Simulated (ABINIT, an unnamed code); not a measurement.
# SiC (Moissanite 3C): the gap against temperature, part 2 of 2

How much does zero-point motion change the gap of SiC (Moissanite 3C)?

ABINIT 10.8.3; DFT LDA, scalar-relativistic, plane waves, PseudoDojo norm-conserving pseudopotentials.

So far. Step 12 (Electron-phonon self-energy): At 0 K, on the mass shell, the valence top moves by +76 meV and the conduction bottom by -38 meV; Fan and Debye-Waller terms largely cancel. Step 13 (Band edges against temperature): At 0 K, on the mass shell, the valence top moves by +78 meV and the conduction bottom by -35 meV; Fan and Debye-Waller terms largely cancel. The relaxed cell has a = 4.326 Å (conventional setting).

## Step 14: Electron-phonon self-energy

The sum is carried to a 12×12×12 mesh with interpolated potentials, at a broadening of 0.1 eV.

Contents of zpr.abi:

```
# electron-phonon self-energy
optdriver 7
eph_task 4
getwfk_filepath "nscfo_WFK"
getddb_filepath "all_DDB"
getdvdb_filepath "all_DVDB"
getpot_filepath "gso_POT"
eph_stern 1
ddb_ngqpt 4 4 4
eph_ngqpt_fine 12 12 12
eph_intmeth 1
zcut 0.1 eV
tmesh 0.0 100.0 7
gw_qprange 0
symsigma 1
eph_np_pqbks 1 4 1 1 1
dipquad 0
quadquad 0
prtphdos 0
ph_nqpath 0

# basis, mesh and filling
ecut 37.0
ngkpt 12 12 12
nshiftk 1
shiftk 0.0 0.0 0.0
istwfk *1
occopt 1
nband 10
nstep 100
diemac 9.0
prtebands 0
prtgsr 0
useylm 1

# cell and atoms
acell 3*1.0 Angstrom
rprim 
    0.0 2.162860716 2.162860716
    2.162860716 0.0 2.162860716
    2.162860716 2.162860716 0.0
ntypat 2
znucl 14 6
natom 2
typat 1 2
xred 
    0.0 0.0 0.0
    0.25 0.25 0.25
pp_dirpath "./pseudo"
pseudos "Si.upf, C.upf"
```

On the command line:

```console
OMP_NUM_THREADS=1 mpirun -n 4 abinit zpr.abi > zpr.log
```

Hardware: 4 MPI ranks of Arm Neoverse V1, shared host.

This step gave:

- zero-point shift of the gap: -126 meV
- shift of the gap at 300 K: -147 meV

At zero temperature. Terms at the band edges:

```csv
edge,k (fractions),Kohn-Sham level (eV),Fan (meV),Debye-Waller (meV),sum (meV),Z
valence top,0 0 0,7.338,-1405,1491,86,0.895
conduction bottom,0.5 0.5 0,8.648,-113,74,-40,0.961
```

At 0 K, on the mass shell, the valence top moves by +86 meV and the conduction bottom by -40 meV; Fan and Debye-Waller terms largely cancel.

## Step 15: Electron-phonon self-energy

On the same mesh the broadening is made smaller; the limit of no broadening needs ever denser meshes.

zpr.abi, as its differences from that of step 14:

```diff
@@ -11,3 +11,3 @@
 eph_intmeth 1
-zcut 0.1 eV
+zcut 0.02 eV
 tmesh 0.0 100.0 7
```

Numbers from this step:

```
zero-point shift of the gap : -133 meV
shift of the gap at 300 K   : -155 meV
```

At zero temperature. Terms at the band edges:

```csv
edge,k (fractions),Kohn-Sham level (eV),Fan (meV),Debye-Waller (meV),sum (meV),Z
valence top,0 0 0,7.338,-1400,1491,92,0.841
conduction bottom,0.5 0.5 0,8.648,-114,73,-41,0.945
```

At 0 K, on the mass shell, the valence top moves by +92 meV and the conduction bottom by -41 meV; Fan and Debye-Waller terms largely cancel.

## Step 16: The sums compared

A converged shift doesn't depend on mesh or broadening.

On the mass shell; meshes finer than the solved one use interpolated potentials. Shifts by mesh:

```csv
q mesh of the sum,broadening (eV),shift at 0 K (meV),shift at 300 K (meV)
4x4x4,0.1,-114,-130
6x6x6,0.1,-113,-132
12x12x12,0.1,-126,-147
12x12x12,0.02,-133,-155
```

## Step 17: The same in the unnamed code

A second program on the same cell, potentials, cutoff and meshes tests the implementation of the phonon response, not its convergence. Its field response is summed in its own way.

This step: DFT LDA, scalar-relativistic, plane waves, PseudoDojo norm-conserving pseudopotentials (unnamed code).

Contents of input.yaml:

```yaml
crystal:
  lattice:
    - [0.0, 2.1628607162, 2.1628607162]
    - [2.1628607162, 0.0, 2.1628607162]
    - [2.1628607162, 2.1628607162, 0.0]
  atoms:
    - { symbol: Si, position: [0.0, 0.0, 0.0] }
    - { symbol: C, position: [0.25, 0.25, 0.25] }
kpoints:
  mp_grid: { grid: [12, 12, 12] }
hamiltonian:
  xc: lda
  pseudopotentials: { kind: nc, accuracy: standard }
scf:
  occupations: { method: fixed }
output:
  eigenvalues: true
basis:
  ecutwfc: 1006.821
phonons:
  method: dfpt
  dielectric: true
  rigid_motions: translations
  qmesh: [4, 4, 4]
  temperatures: { t_max: 1000, t_step: 50 }
  qpath:
    path:
      - [[0.0, 0.0, 0.0], [-0.5, -0.5, 0.0], [-0.375, -0.375, 0.25]]
      - [[-0.375, 0.0, 0.375], [0.0, 0.0, 0.0], [0.0, 0.0, 0.5], [-0.5, -0.25, 0.25], [-0.5, -0.5, 0.0]]
    npoints: 10
```

On the command line:

```console
dft run input.yaml --threads 4 --pin off --max-ram 8192MiB --backend cpu --events-out ev --progress --plain --runs-dir out
```

Wall time 2.4 min (4 threads); peak memory 2.1 GiB; 9.3 min of CPU time.

Read from the output:

```yaml
sum_rule_residual_before_enforcement: 9.38e-5 eV/Å²
miss_of_the_charge_sum_rule: 2.35e-4 e
estimated_error_of_the_dielectric_tensor: 0.01930
estimated_error_of_the_born_charges: 0.008779 e
mean_frequency: 598.7 cm⁻¹
debye_temperature_second_moment: 1191 K
logarithmic_mean_frequency: 545.7 cm⁻¹
mean_high_frequency_dielectric_constant: 6.870
largest_born_charge_in_size_third_of_the_trace: 2.722 e
mean_static_dielectric_constant: 10.23
highest_mode_moved_by_the_lo_to_term: 974.0 cm⁻¹
zero_point_energy_per_atom: 111.3 meV
vibrational_entropy_at_300_k: 8.422 J/(mol atoms K)
```

Transverse modes. Lines of the infrared spectrum (strongest = 100):

```csv
position (cm⁻¹),label,"IR intensity ((D/Å)²/amu), degenerate modes summed, relative"
798,T2,100
```

## Step 18: The two compared: ABINIT PseudoDojo and the unnamed code, PseudoDojo

Worked out from the results:

| Item | Value |
| --- | --- |
| root-mean-square difference | 0 cm⁻¹ |
| largest difference | 0.01 cm⁻¹ |
| root-mean-square difference on the path | 0 cm⁻¹ |
| largest difference on the path | 0.3 cm⁻¹ |

The two runs side by side. Further quantities:

```csv
quantity,ABINIT PseudoDojo,"unnamed code, PseudoDojo"
mean ε∞,6.88,6.87
"largest Born charge in size (e; the first before, the second after the charge sum rule)",2.723,2.722
```

The interpolated bands of the two lie on top of each other.

At the solved wavevectors the largest difference (acoustic modes at Γ apart) is 0.001 % of the highest mode.

## Step 19: Summary of results

```
space group after relaxation                                       : F-43m
volume per atom                                                    : 10.1 Å³
highest optical zone-centre mode (no LO-TO term)                   : 798.0 cm⁻¹
highest mode moved by the LO-TO term                               : 973.7 cm⁻¹
mean high-frequency dielectric constant                            : 6.88
largest Born charge in size (third of the trace)                   : 2.72 e
mean static dielectric constant                                    : 10.2
q mesh                                                             : 4×4×4
lowest mode on the q mesh (acoustic ones at the zone centre apart) : 196.8 cm⁻¹
zero-point energy per atom                                         : 111.4 meV
heat capacity at 300 K                                             : 13.4 J/(mol atoms K)
vibrational entropy at 300 K                                       : 8.4 J/(mol atoms K)
Kohn-Sham gap on the mesh                                          : 1.31 eV
zero-point shift of the gap                                        : -133 meV
shift of the gap at 300 K                                          : -155 meV
imaginary modes on the q mesh                                      : none
largest difference from the unnamed code, PseudoDojo                         : 0.01 cm⁻¹
```

**Reading.** Electron-phonon coupling alone, on the mass shell and without the expansion of the lattice, changes the 1.31 eV Kohn-Sham gap of SiC (Moissanite 3C) by -133 meV at 0 K and by -155 meV at 300 K, in the last sum; the other sums gave -114, -113 and -126 meV at 0 K, so the value is not converged. At the LDA level the optical modes of SiC (Moissanite 3C) at the zone centre (no LO-TO term) lie at 798 cm⁻¹. The base run prints -0.34 GPa, mostly the error of a finite basis; the relaxation, with a smoothed and higher cutoff, had brought the cell to rest. Along the directions run, the highest mode that the macroscopic field moves lies at 974 cm⁻¹. Lattice motion raises the mean dielectric constant from 6.88 to 10.24. The Lyddane-Sachs-Teller relation holds: (ωLO/ωTO)² is 1.49 and ε₀/ε∞ is 1.49. ABINIT PseudoDojo and the unnamed code, PseudoDojo agree to 0.01 cm⁻¹ (0.001 % of the highest mode compared) on all solved modes but the acoustic ones at Γ, without the LO-TO term. These are harmonic frequencies at zero temperature: anharmonic shifts and linewidths and thermal expansion are left out. The unnamed code warns that the cutoff lies 10 % under the one recommended for these files; agreement at one cutoff is not convergence.

Computed beside measured:

```
                                       quantity  measured  LDA PseudoDojo norm-conserving, ABINIT  LDA PseudoDojo norm-conserving
                         lattice constant a (Å)     4.357                          4.326 (-0.7 %)                               -
                      band gap (least gap) (eV)       2.4                         1.31 (-1.09 eV)                 1.31 (-1.09 eV)
                        ε∞ (mean of the tensor)      6.49                           6.88 (+6.0 %)                   6.87 (+5.8 %)
Raman mode, TO, upper component of the … (cm⁻¹)     794.3                            798 (+0.5 %)                    798 (+0.5 %)
              infrared mode, TO at Gamma (cm⁻¹)     797.5                            798 (+0.1 %)                    798 (+0.1 %)
```

Measured values from arxiv:1210.3244 (2012), pmc:7200658 (2020), arxiv:astro-ph/9903031 (1999), pmc:10585298 (2023) and arxiv:0803.1210 (2008).

How well it matches: The lattice constant a is off by -0.7 %: fair agreement. The band gap is off by -1.09 eV at LDA PseudoDojo norm-conserving, ABINIT: a clear miss. Local and semilocal functionals usually give gaps below the measured ones. Zero-point and thermal motion shift the measured gap. The ε∞ is off by +6.0 % at LDA PseudoDojo norm-conserving, ABINIT: good agreement. The Raman mode is off by +0.5 % at LDA PseudoDojo norm-conserving, ABINIT: good agreement. The infrared mode is off by +0.1 % at LDA PseudoDojo norm-conserving, ABINIT: good agreement. The grades are ours: good and fair within 0.7 and 1.5 % for the lattice constant a, 7 and 18 % for the ε∞, 3 and 7 % for the Raman mode and 3 and 7 % for the infrared mode. Zero-point motion and thermal expansion (measured at up to 292 K) are not in the computed lattice constants, Raman mode and infrared mode. Limits of convergence are named above.

[Host names and launcher messages were left out of these logs when they were recorded.]

[Logs are printed without paths, hosts, clocks, repeated set-up lines and the standing remarks that a program may print on its own settings, such as how far it seeks lower states.]

[Hosts, paths, dates, database ids (printed as entryN), source tags and the programs' standing remarks are cut or masked in the printed files.]
